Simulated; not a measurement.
# FeI2: easy axis and its convergence

Spin–orbit coupling ties the moments of FeI2 to the lattice. Along which direction, and how strongly?

Program: an electronic-structure code. Level of theory: PBEsol; plane-wave spin-polarised DFT, collinear, default PAW files, self-consistent single point. Results are calculated unless marked as measured.

In doubt: warnings of the run leave room for a lower electronic state (in some of the runs), so energies may not be the lowest and differences between runs may mislead.

**1. Set-up**

Symmetry: P-3m1, No. 164, trigonal system. The conventional cell has a = 4.038 Å, b = 4.038 Å, c = 7.041 Å, α = 90.00°, β = 90.00°, γ = 120.00°. Fe has 6 I at 2.83 Å nearest. Nearest to I lie 3 Fe at 2.83 Å. Farther neighbours and most contacts between anions are not listed.

**2. The magnetic state**

The anisotropy is taken about the ferromagnetic state from the start «ferro +», the lowest with moments of 2 typed orders that finished; other orders were not tried. Wavevectors q are in fractions of the reciprocal vectors of the smallest cell of the crystal, not of the conventional one.

input.yaml reads:

```yaml
crystal:
  lattice:
    - [4.0375650635, 0.0, 0.0]
    - [-2.0187825317, 3.4966339144, 0.0]
    - [0.0, 0.0, 7.04060131]
  atoms:
    - { symbol: Fe, position: [0.0, 0.0, 0.0], spin: 4.0 }
    - { symbol: I, position: [0.33333333, 0.66666667, 0.2271585] }
    - { symbol: I, position: [0.66666667, 0.33333333, 0.7728415] }
magnetization:
  spin_polarized: true
kpoints:
  mp_grid: { grid: [10, 10, 6] }
hamiltonian:
  xc: pbesol
scf:
  occupations: { method: fermi_dirac, width: 0.05 }
checkpoint:
  write: ground.run
  compress: false
  write_wavefunctions: false
  write_every: 100000
```

The run is started by

```console
> dft run input.yaml --threads 4 --pin off --max-ram 8192MiB --backend cpu --events-out ev --progress --plain --runs-dir out
```

Numbers of over 12 decimals in the logs are rounded to 6 here.

The log of the run:

```text
Engine: dft, x86_64-unknown-linux-gnu
Pseudopotentials: kind: paw
Pseudopotential: Fe, paw, valence charge 16, recommended cutoff 420 eV (normal), Fe.paw
Pseudopotential: I, paw, valence charge 17, recommended cutoff 420 eV (normal), I.paw
Functional definition: PBEsol
  exchange = pbesol_x
  correlation = pbesol_c
Crystal: 3 atoms, lattice volume = 99.398 Å³
Basis set: ecut = 420 eV, 1955 PW (Γ)
Bands: 33, of which v1, the nominal top of the filled ones, is band 25 counted from 1 (24 counted from 0)
Symmetry: 12 space group operations
Space group: P-3m1 (ITA 164), of the structure as read, at distance tolerance 4.6e-5 Å
Magnetic group: BNS 164.85 (UNI 1315), of the structure as read, at distance tolerance 4.6e-5 Å
k-points: 72 of 600
Non-local potential: Fe, projectors of the file, l = 0: 3, l = 1: 2, l = 2: 3, l = 3: 1
Non-local potential: I, projectors of the file, l = 0: 2, l = 1: 2, l = 2: 2, l = 3: 2
PAW form: soft (Blöchl's): semilocal exchange-correlation on the pseudo side does not see the compensation charge
PAW frozen core: Fe, regenerated for the run's functional, and the local potential with it (the file was generated under x = pbe(κ = 0.804, μ = 0.219515), c = pbe(β = 0.066725))
PAW frozen core: I, regenerated for the run's functional, and the local potential with it (the file was generated under x = pbe(κ = 0.804, μ = 0.219515), c = pbe(β = 0.066725))
PAW one-centre angular grid: Fe, 590 points (default); XC on 64 Gauss nodes
PAW one-centre angular grid: I, 590 points (default); XC on 64 Gauss nodes
Initial density: superposition of atomic densities (chi_scale 0.1, normalization cell, long waves kept (reshape's long-wave potential 0.12 eV rms))
Starting moments: Σ|m| = 4 μB on 1 of 3 sites
Initial wavefunctions: pseudopotential atomic-orbital guess
Functional: x = pbesol(κ = 0.804, μ = 0.123457), c = pbesol(β = 0.046)
SCF iter   1: F=—  HF=-19313.630290 eV  |F-HF|=—  |Δ(HF+E_count)|=         —  Δρ=7.41e-2 (↑1.72e-2 ↓7.41e-2)  dr2=1.30e1  dr2_m=9.06e-1  M=3.208 μB ∫|m|=3.211 μB  β_m=0.30  ethr=3.10e-3  ⟨swp⟩=7.9  Hψ=21907  notcnv=0  defer=3
Mixer restart at iter 1: flushing history
preconditioner: auto → Kerker (q_TF=auto, 2.433 Å⁻¹)  [metal: Δε(μ)=0.000 eV  Ē_g=8.949 eV  σ=0.050 eV  W_gap=0.00  n_scr=22 (ndim 8)  ℏωp=17.5 eV  f_vac=0.145  D(μ)=8.56/eV (n_scr^D=98)]
spin=Collinear: Kerker preconditioning applied to the charge; magnetization (m = ρ↑ − ρ↓) channel mixes plain (no charge-response kernel on spin).
SCF iter   2: F=—  HF=-19313.876250 eV  |F-HF|=—  |Δ(HF+E_count)|=   2.46e-1  Δρ=2.09e-2 (↑1.06e-2 ↓2.09e-2)  dr2=2.68e0  dr2_m=7.07e-2  M=3.828 μB ∫|m|=3.833 μB  β_m=0.35  ethr=3.10e-3  ⟨swp⟩=3.1  Hψ=11129  notcnv=0  defer=198
SCF iter   3: F=—  HF=-19313.714199 eV  |F-HF|=—  |Δ(HF+E_count)|=   1.62e-1  Δρ=1.12e-2 (↑7.18e-3 ↓1.12e-2)  dr2=1.15e0  dr2_m=1.25e-2  M=3.969 μB ∫|m|=3.974 μB  β_m=0.51  ethr=3.10e-3  ⟨swp⟩=2.5  Hψ=6806  notcnv=0  defer=198
SCF iter   4: F=—  HF=-19313.490249 eV  |F-HF|=—  |Δ(HF+E_count)|=   2.24e-1  Δρ=7.04e-3 (↑2.97e-3 ↓7.04e-3)  dr2=1.44e-1  dr2_m=6.36e-3  M=4.000 μB ∫|m|=4.014 μB  β_m=0.74  ethr=2.31e-3  ⟨swp⟩=3.0  Hψ=6889  notcnv=0  defer=198
SCF iter   5: F=—  HF=-19313.518338 eV  |F-HF|=—  |Δ(HF+E_count)|=         —  Δρ=4.61e-3 (↑2.57e-3 ↓4.61e-3)  dr2=3.83e-2  dr2_m=9.47e-3  M=4.000 μB ∫|m|=4.015 μB  β_m=0.74  ethr=2.88e-4  ⟨swp⟩=2.6  Hψ=7692  notcnv=0  defer=189
Mixer restart at iter 5: flushing history
SCF iter   6: F=—  HF=-19313.518523 eV  |F-HF|=—  |Δ(HF+E_count)|=   1.85e-4  Δρ=2.13e-3 (↑2.13e-3 ↓1.36e-3)  dr2=1.75e-2  dr2_m=1.50e-3  M=4.000 μB ∫|m|=4.015 μB  β_m=0.87  ethr=7.66e-5  ⟨swp⟩=2.0  Hψ=6403  notcnv=0  defer=189
SCF iter   7: F=—  HF=-19313.519125 eV  |F-HF|=—  |Δ(HF+E_count)|=   6.01e-4  Δρ=1.61e-3 (↑1.61e-3 ↓1.19e-3)  dr2=1.03e-2  dr2_m=6.44e-5  M=4.000 μB ∫|m|=4.015 μB  β_m=0.73  ethr=3.51e-5  ⟨swp⟩=2.0  Hψ=9150  notcnv=0  defer=189
SCF iter   8: F=—  HF=-19313.517370 eV  |F-HF|=—  |Δ(HF+E_count)|=   1.75e-3  Δρ=9.74e-4 (↑4.91e-4 ↓9.74e-4)  dr2=6.49e-3  dr2_m=8.40e-5  M=4.000 μB ∫|m|=4.015 μB  β_m=0.87  ethr=2.06e-5  ⟨swp⟩=2.0  Hψ=9208  notcnv=0  defer=189
SCF iter   9: F=—  HF=-19313.517573 eV  |F-HF|=—  |Δ(HF+E_count)|=   2.02e-4  Δρ=2.96e-4 (↑2.01e-4 ↓2.96e-4)  dr2=1.22e-3  dr2_m=1.20e-5  M=4.000 μB ∫|m|=4.015 μB  β_m=0.93  ethr=1.30e-5  ⟨swp⟩=2.0  Hψ=6428  notcnv=0  defer=189
SCF iter  10: F=—  HF=-19313.517794 eV  |F-HF|=—  |Δ(HF+E_count)|=   2.21e-4  Δρ=2.27e-4 (↑6.75e-5 ↓2.27e-4)  dr2=1.13e-4  dr2_m=8.82e-6  M=4.000 μB ∫|m|=4.015 μB  β_m=0.97  ethr=2.44e-6  ⟨swp⟩=2.0  Hψ=6031  notcnv=0  defer=189
SCF iter  11: F=—  HF=-19313.517826 eV  |F-HF|=—  |Δ(HF+E_count)|=   3.23e-5  Δρ=4.32e-5 (↑2.83e-5 ↓4.32e-5)  dr2=5.63e-6  dr2_m=1.92e-7  M=4.000 μB ∫|m|=4.015 μB  β_m=0.98  ethr=2.27e-7  ⟨swp⟩=2.0  Hψ=6068  notcnv=0  defer=189
SCF iter  12: F=—  HF=-19313.517832 eV  |F-HF|=—  |Δ(HF+E_count)|=   6.24e-6  Δρ=1.82e-5 (↑1.18e-5 ↓1.82e-5)  dr2=1.06e-6  dr2_m=5.40e-8  M=4.000 μB ∫|m|=4.015 μB  β_m=0.99  ethr=1.13e-8  ⟨swp⟩=2.0  Hψ=7226  notcnv=0  defer=190
SCF iter  13: F=—  HF=-19313.517834 eV  |F-HF|=—  |Δ(HF+E_count)|=   1.71e-6  Δρ=5.29e-6 (↑4.23e-6 ↓5.29e-6)  dr2=1.05e-7  dr2_m=4.21e-9  M=4.000 μB ∫|m|=4.015 μB  β_m=1.00  ethr=2.13e-9  ⟨swp⟩=2.7  Hψ=7773  notcnv=0  defer=190
SCF iter  14: F=-19313.517834 eV  HF=-19313.517834 eV  |F-HF|=2.18e-9  |Δ(HF+E_count)|=   2.33e-7  Δρ=3.09e-6 (↑1.33e-6 ↓3.09e-6)  dr2=2.21e-8  dr2_m=1.09e-9  M=4.000 μB ∫|m|=4.015 μB  ethr=2.00e-10  ⟨swp⟩=1.0  Hψ=11572  notcnv=0
SCF 1 converged in 14 iterations: F = -19313.517834 eV  dr2 = 2.21e-8
[...]
SCF converged after 14 iterations
Magnetization: 4.0000 μB (27.0000 up, 23.0000 down)
Absolute magnetization: 4.0158 μB (∫|ρ↑−ρ↓|, with the PAW one-centre terms)
Spin contamination: 0.0202 ħ² per cell (⟨S²⟩ above its minimum at these occupations)
Per-site moments (μB) at R_I (Å): [(3.436783, 1.166131), (0.160591, 1.166131), (0.160591, 1.166131)]
Free energy (F): -19313.517834 eV
Harris-Foulkes:  -19313.517834 eV  (|F-HF|=2.18e-9)
Internal energy: -19313.490818 eV  (E = F + TS)
E sigma→0 (E₀):  -19313.504326 eV
Entropy (-TS):   -0.027017 eV (-9.006 meV/atom)
Fermi energy:    7.044208 eV
--- Per-component energies (eV) ---
  E_band       = -1147.732695
  E_kinetic    = 718.715614
  E_local      = -8006.804755  (includes V_loc(G=0)·N_el)
  E_nonlocal   = 53.970531
  E_hartree    = 3813.703238
  E_xc         = -366.342723
  E_vxc        = -401.499764  (∫ρ·V_xc dr)
  E_paw        = -10813.515306  (= ΣΔE_a)
  E_vpaw       = -1139.530269  (= ΣTr[D̂ρ^β])
  E_aug_tail   = 0.000956  (compensation charges beyond the density's cutoff)
  E_ewald      = -4714.221859
  E_core_change = 1.003486  (= ΣΔE_core)
  E_smearing   = -0.027017  (= −TS)
  E_closure    = -0.000000  (closes the sum)
  Σ components = -19313.517834   (vs F -19313.517834, Δ=0.00e0)
```

It took 14 s on 4 threads of Intel Xeon Platinum 8259CL at 2.50GHz (Skylake/Cascade Lake), shared host; peak memory 0.83 GiB.

Reading the cycles: dr2 is the Hartree energy of the density residual (eV), the measure of convergence; HF is the Harris–Foulkes estimate of the energy, which meets the free energy F at convergence.

Site moment by atom:

| atom | site moment (μB) |
| --- | --- |
| Fe1 | 3.44 |
| I2 | 0.16 |
| I3 | 0.16 |

**3. Anisotropy on a 10×10×6 mesh**

Without spin–orbit coupling the computed energy does not depend on the moments' direction. This run adds it in second variation and turns the moments along several directions.

input.yaml reads:

```yaml
crystal:
  lattice:
    - [4.0375650635, 0.0, 0.0]
    - [-2.0187825317, 3.4966339144, 0.0]
    - [0.0, 0.0, 7.04060131]
  atoms:
    - { symbol: Fe, position: [0.0, 0.0, 0.0], spin: 3.4 }
    - { symbol: I, position: [0.33333333, 0.66666667, 0.2271585] }
    - { symbol: I, position: [0.66666667, 0.33333333, 0.7728415] }
magnetization:
  spin_polarized: true
kpoints:
  mp_grid: { grid: [10, 10, 6] }
hamiltonian:
  xc: pbesol
scf:
  occupations: { method: fermi_dirac, width: 0.05 }
  lower_state_search: "off"
output:
  eigenstates:
    nscf_kmesh: { grid: [10, 10, 6] }
    top_band: c50
    magnetocrystalline_anisotropy: {}
checkpoint:
  read: ground.run
```

The log of the run:

```text
Warning: checkpoint.read: spin seed differs: saved …, current …; the loaded state replaces the seed-built initial guess (but the starting_ns of a DFT+U solve that opens without the state's occupation matrices), so the run may converge into the producing seed's basin, or, where the symmetry group that follows from this deck's starting moments and starting_ns does not hold the saved magnetisation, lose that magnetisation at its first build. Where atoms have moved since the state was saved, this difference can also decide whether moments are moved with them. A self-consistent run of this deck without the state starts from its starting moments and, under a DFT+U term, its starting_ns
[...]
Crystal: 3 atoms, lattice volume = 99.398 Å³
Basis set: ecut = 420 eV, 1955 PW (Γ)
Bands: 33, of which v1, the nominal top of the filled ones, is band 25 counted from 1 (24 counted from 0)
[... 1 set-up line left out ...]
[...]
k-points: 72 of 600
[...]
Stability of the state it starts from, as read at its close in the collinear treatment: not read negative (Ritz values of 1 − χ₀K, real part plus size of imaginary part, from 0.72 to 1.1, by its mixing steps under the symmetry group of the SCF that read it); its run was given moments
Starting moments: Σ|m| = 3.4 μB on 1 of 3 sites; this step starts from the density that it was given
[...]
iter 1 solved again at ethr=5.77e-7 eV; its pass at ethr=3.10e-3 eV (dr2=2.88e-4 eV) is discarded
SCF iter   1: F=—  HF=-19313.517834 eV  |F-HF|=—  |Δ(HF+E_count)|=         —  Δρ=3.20e-6 (↑1.07e-6 ↓3.20e-6)  dr2=2.19e-8  dr2_m=1.55e-9  M=4.000 μB ∫|m|=4.015 μB  β_m=0.30  ethr=5.77e-7  ⟨swp⟩=3.0  Hψ=34472  notcnv=0
eigensolver tolerance schedule: the retry pair's looser diagonalisation over-reported the residual by 13193.38 of it (diagonalisation noise at an unbounded share of the residual, at the tolerance the schedule requests for it); recorded, not acted on — ethr = c·dr2/N_el stays at c = 1.0e-1
[...]
SCF iter   2: F=—  HF=-19313.517834 eV  |F-HF|=—  |Δ(HF+E_count)|=   7.01e-7  Δρ=2.20e-6 (↑1.23e-6 ↓2.20e-6)  dr2=1.68e-8  dr2_m=3.44e-10  M=4.000 μB ∫|m|=4.015 μB  β_m=0.26  ethr=4.37e-11  ⟨swp⟩=7.5  Hψ=18156  notcnv=0
SCF iter   3: F=-19313.517834 eV  HF=-19313.517834 eV  |F-HF|=5.81e-9  |Δ(HF+E_count)|=  5.02e-10  Δρ=1.17e-6 (↑6.51e-7 ↓1.17e-6)  dr2=3.79e-9  dr2_m=1.72e-10  M=4.000 μB ∫|m|=4.015 μB  ethr=3.36e-11  ⟨swp⟩=1.0  Hψ=10771  notcnv=0
SCF 1 converged in 3 iterations: F = -19313.517834 eV  dr2 = 3.79e-9
[...]
NSCF: frozen V_eff on 72 k-points
Magnetocrystalline anisotropy: 0 of 72 k-points coupled
Magnetocrystalline anisotropy: 64 of 72 k-points coupled
Magnetocrystalline anisotropy: 72 of 72 k-points coupled
SCF converged after 3 iterations
Magnetization: 4.0000 μB (27.0000 up, 23.0000 down)
Absolute magnetization: 4.0158 μB (∫|ρ↑−ρ↓|, with the PAW one-centre terms)
[...]
Per-site moments (μB) at R_I (Å): [(3.436770, 1.166131), (0.160596, 1.166131), (0.160596, 1.166131)]
Free energy (F): -19313.517834 eV
[...]
Internal energy: -19313.490817 eV  (E = F + TS)
E sigma→0 (E₀):  -19313.504326 eV
Entropy (-TS):   -0.027017 eV (-9.006 meV/atom)
Fermi energy:    7.044148 eV
[...]
--- Band table (eV; the first three rows and the last of 144) ---
  k-point 0 ↑: bands = [... 21 lower, 4.0265, 5.5747, 5.7524, 5.7524, 6.5680, 6.5680, 9.6816, 10.7469, ... 4 higher]
  k-point 1 ↑: bands = [... 21 lower, 4.0282, 5.2959, 5.7370, 5.7370, 6.5858, 6.5858, 9.9736, 10.7716, ... 4 higher]
  k-point 2 ↑: bands = [... 21 lower, 4.0736, 4.7312, 5.7079, 5.7079, 6.6199, 6.6199, 10.5337, 10.8235, ... 4 higher]
  k-point 71 ↓: bands = [... 21 lower, 4.7190, 7.1595, 7.1696, 7.2755, 8.1390, 8.3088, 11.3548, 11.9897, ... 4 higher]
```

It took 45 s on 4 threads; peak memory 0.99 GiB.

Numbers from this step:

```yaml
free_energy: -19313.5178 eV
magnetization: 4 μB
symmetry_operations: 12
final_state: ferromagnetic
kernel_scale: 1.015
goldstone_residual: 0.01344
uniaxial_constants_k1_k2: 0.1378, -0.01138 meV
k1_k2_by_tetrahedra: 0.1243, 0.01429 meV
```

Force theorem, second variation; meV a cell from the first direction. Anisotropy, by row:

| x | y | z | energy (meV) | energy tetrahedra (meV) | beyond first order (meV) | spread (meV) | spread tetrahedra (meV) | on atom Fe1 (meV) | on atom I2 (meV) | on atom I3 (meV) |
| --- | --- | --- | --- | --- | --- | --- | --- | --- | --- | --- |
| 0 | 0 | 1 | 0 | 0 | 0.001452 | 0 | 0 | 0 | 0 | 0 |
| 1 | 0 | 0 | 0.1265 | 0.1385 | 0.002439 | 0.7994 | 1.269 | 0.2122 | -0.009188 | -0.009188 |
| 0.866 | 0.5 | 0 | 0.1264 | 0.1386 | 0.002448 | 0.7998 | 1.27 | 0.2121 | -0.009192 | -0.009192 |
| 0.7071 | 0 | 0.7071 | 0.06606 | 0.0657 | 0.00176 | 0.4876 | 0.7216 | 0.1122 | 0.003364 | 0.003364 |
| 0.6124 | 0.3535 | 0.7071 | 0.06922 | 0.06792 | 0.001881 | 0.5179 | 0.7501 | 0.1097 | 0.00769 | 0.00769 |

Energies count from the first direction. The columns «spread» are the scatter between sub-meshes. A cell here is the cell of the run, with 3 atoms. «Beyond first order» is the run's estimate of what its approximation leaves out. The last columns give the parts found on single atoms, which need not add up to the whole.

The directions spread over 0.126 meV a cell, the easiest of those tried, (0.00, 0.00, 1.00), lying 0° from the conventional c axis. The largest of the run's measures of uncertainty (scatter between sub-meshes where computed, gap between the sums, terms beyond first order) is 1.27 meV.

**4. Anisotropy on a 12×12×6 mesh**

Differences of this size are sensitive to the sampling, so the pass is repeated on another mesh.

input.yaml: that of step 3 with these lines changed.

```diff
@@ -20,3 +20,3 @@
   eigenstates:
-    nscf_kmesh: { grid: [10, 10, 6] }
+    nscf_kmesh: { grid: [12, 12, 6] }
     top_band: c50
```

The log of the run:

```text
[...]
Crystal: 3 atoms, lattice volume = 99.398 Å³
Basis set: ecut = 420 eV, 1955 PW (Γ)
Bands: 33, of which v1, the nominal top of the filled ones, is band 25 counted from 1 (24 counted from 0)
[... 1 set-up line left out ...]
[...]
k-points: 72 of 600
[...]
SCF iter   3: F=-19313.517834 eV  HF=-19313.517834 eV  |F-HF|=5.81e-9  |Δ(HF+E_count)|=  5.02e-10  Δρ=1.17e-6 (↑6.51e-7 ↓1.17e-6)  dr2=3.79e-9  dr2_m=1.72e-10  M=4.000 μB ∫|m|=4.015 μB  ethr=3.36e-11  ⟨swp⟩=1.0  Hψ=10771  notcnv=0
SCF 1 converged in 3 iterations: F = -19313.517834 eV  dr2 = 3.79e-9
[...]
Magnetocrystalline anisotropy: 0 of 100 k-points coupled
Magnetocrystalline anisotropy: 64 of 100 k-points coupled
Magnetocrystalline anisotropy: 100 of 100 k-points coupled
SCF converged after 3 iterations
Magnetization: 4.0000 μB (27.0000 up, 23.0000 down)
Absolute magnetization: 4.0158 μB (∫|ρ↑−ρ↓|, with the PAW one-centre terms)
[...]
Per-site moments (μB) at R_I (Å): [(3.436770, 1.166131), (0.160596, 1.166131), (0.160596, 1.166131)]
Free energy (F): -19313.517834 eV
[...]
Internal energy: -19313.490817 eV  (E = F + TS)
E sigma→0 (E₀):  -19313.504326 eV
Entropy (-TS):   -0.027017 eV (-9.006 meV/atom)
Fermi energy:    7.044148 eV
[...]
--- Band table (eV; the first three rows and the last of 144) ---
  k-point 0 ↑: bands = [... 21 lower, 4.0265, 5.5747, 5.7524, 5.7524, 6.5680, 6.5680, 9.6816, 10.7469, ... 4 higher]
  k-point 1 ↑: bands = [... 21 lower, 4.0282, 5.2959, 5.7370, 5.7370, 6.5858, 6.5858, 9.9736, 10.7716, ... 4 higher]
  k-point 2 ↑: bands = [... 21 lower, 4.0736, 4.7312, 5.7079, 5.7079, 6.6199, 6.6199, 10.5337, 10.8235, ... 4 higher]
  k-point 71 ↓: bands = [... 21 lower, 4.7190, 7.1595, 7.1696, 7.2755, 8.1390, 8.3088, 11.3548, 11.9897, ... 4 higher]
```

Run time: 50 s. Hardware: 4 threads; peak memory 1.1 GiB; 3.2 min of CPU time.

Numbers from this step:

```yaml
free_energy: -19313.5178 eV
magnetization: 4 μB
symmetry_operations: 12
final_state: ferromagnetic
kernel_scale: 1.015
goldstone_residual: 0.01354
uniaxial_constants_k1_k2: 0.1193, -7.64e-4 meV
k1_k2_by_tetrahedra: 0.1414, 0.04687 meV
```

Force theorem, second variation; meV a cell from the first direction. Anisotropy, by row:

| x | y | z | energy (meV) | energy tetrahedra (meV) | beyond first order (meV) | spread (meV) | spread tetrahedra (meV) | on atom Fe1 (meV) | on atom I2 (meV) | on atom I3 (meV) |
| --- | --- | --- | --- | --- | --- | --- | --- | --- | --- | --- |
| 0 | 0 | 1 | 0 | 0 | 0.001445 | 0 | 0 | 0 | 0 | 0 |
| 1 | 0 | 0 | 0.1186 | 0.1881 | 0.002457 | 0.09658 | 0.1918 | 0.2143 | -0.02148 | -0.02148 |
| 0.866 | 0.5 | 0 | 0.1186 | 0.1884 | 0.002466 | 0.09663 | 0.1959 | 0.2142 | -0.02148 | -0.02148 |
| 0.7071 | 0 | 0.7071 | 0.05947 | 0.08239 | 0.001769 | 0.1663 | 0.3701 | 0.1134 | -0.007434 | -0.007434 |
| 0.6124 | 0.3535 | 0.7071 | 0.06265 | 0.08691 | 0.001887 | 0.1624 | 0.2942 | 0.111 | -0.003139 | -0.003139 |

The directions spread over 0.119 meV a cell, the easiest of those tried, (0.00, 0.00, 1.00), lying 0° from the conventional c axis. The largest of the run's measures of uncertainty (scatter between sub-meshes where computed, gap between the sums, terms beyond first order) is 0.370 meV.

**5. Convergence**

| mesh | range of energies (meV a cell) | easiest, from c (°) | time |
| --- | --- | --- | --- |
| 10×10×6 | 0.126 | 0 | 45 s |
| 12×12×6 | 0.119 | 0 | 50 s |

**6. Summary of results**

```json
{
  "easiest direction tried": "(0.00, 0.00, 1.00)",
  "angle of the lowest from c": "0°",
  "spread of the directions' energies": "0.119 meV a cell"
}
```

In words: On the finest mesh the easiest of the directions tried lies 0° from the c axis, and turning to the hardest one tried costs 0.119 meV a cell of 3 atoms; the run's largest measure of uncertainty is 0.370 meV. Between the last two meshes the direction of the smeared sum stays and the size goes from 0.126 to 0.119 meV. Both sums on all meshes give this direction, though the scatter between sub-meshes is large.

**Limits.** The anisotropy is in doubt by the run's own indicators. The anisotropy from dipole–dipole forces, which matters for large moments, is not included. The cell is a computed entry of a database, at its computed volume; whether it is the phase that this substance takes at low temperature was not checked, so the results belong to this structure alone. This state has no gap, for one spin at least. Whether the real crystal is a metal was not checked: correlation or a distortion that this level or cell lacks can open a gap in such compounds.

[Logs and program files are shortened in this print: banners, set-up blocks, solver, clock and traceback lines can be left out without a mark of their own.]

[Logs are printed without paths, hosts, clocks, repeated set-up lines and the standing remarks that a program may print on its own settings, such as how far it seeks lower states.]

[Hosts, paths, dates, database ids (printed as entryN), source tags and the programs' standing remarks are cut or masked in the printed files.]

[Where a cell is said to come from a database of computed structures, the database is the Materials Project.]
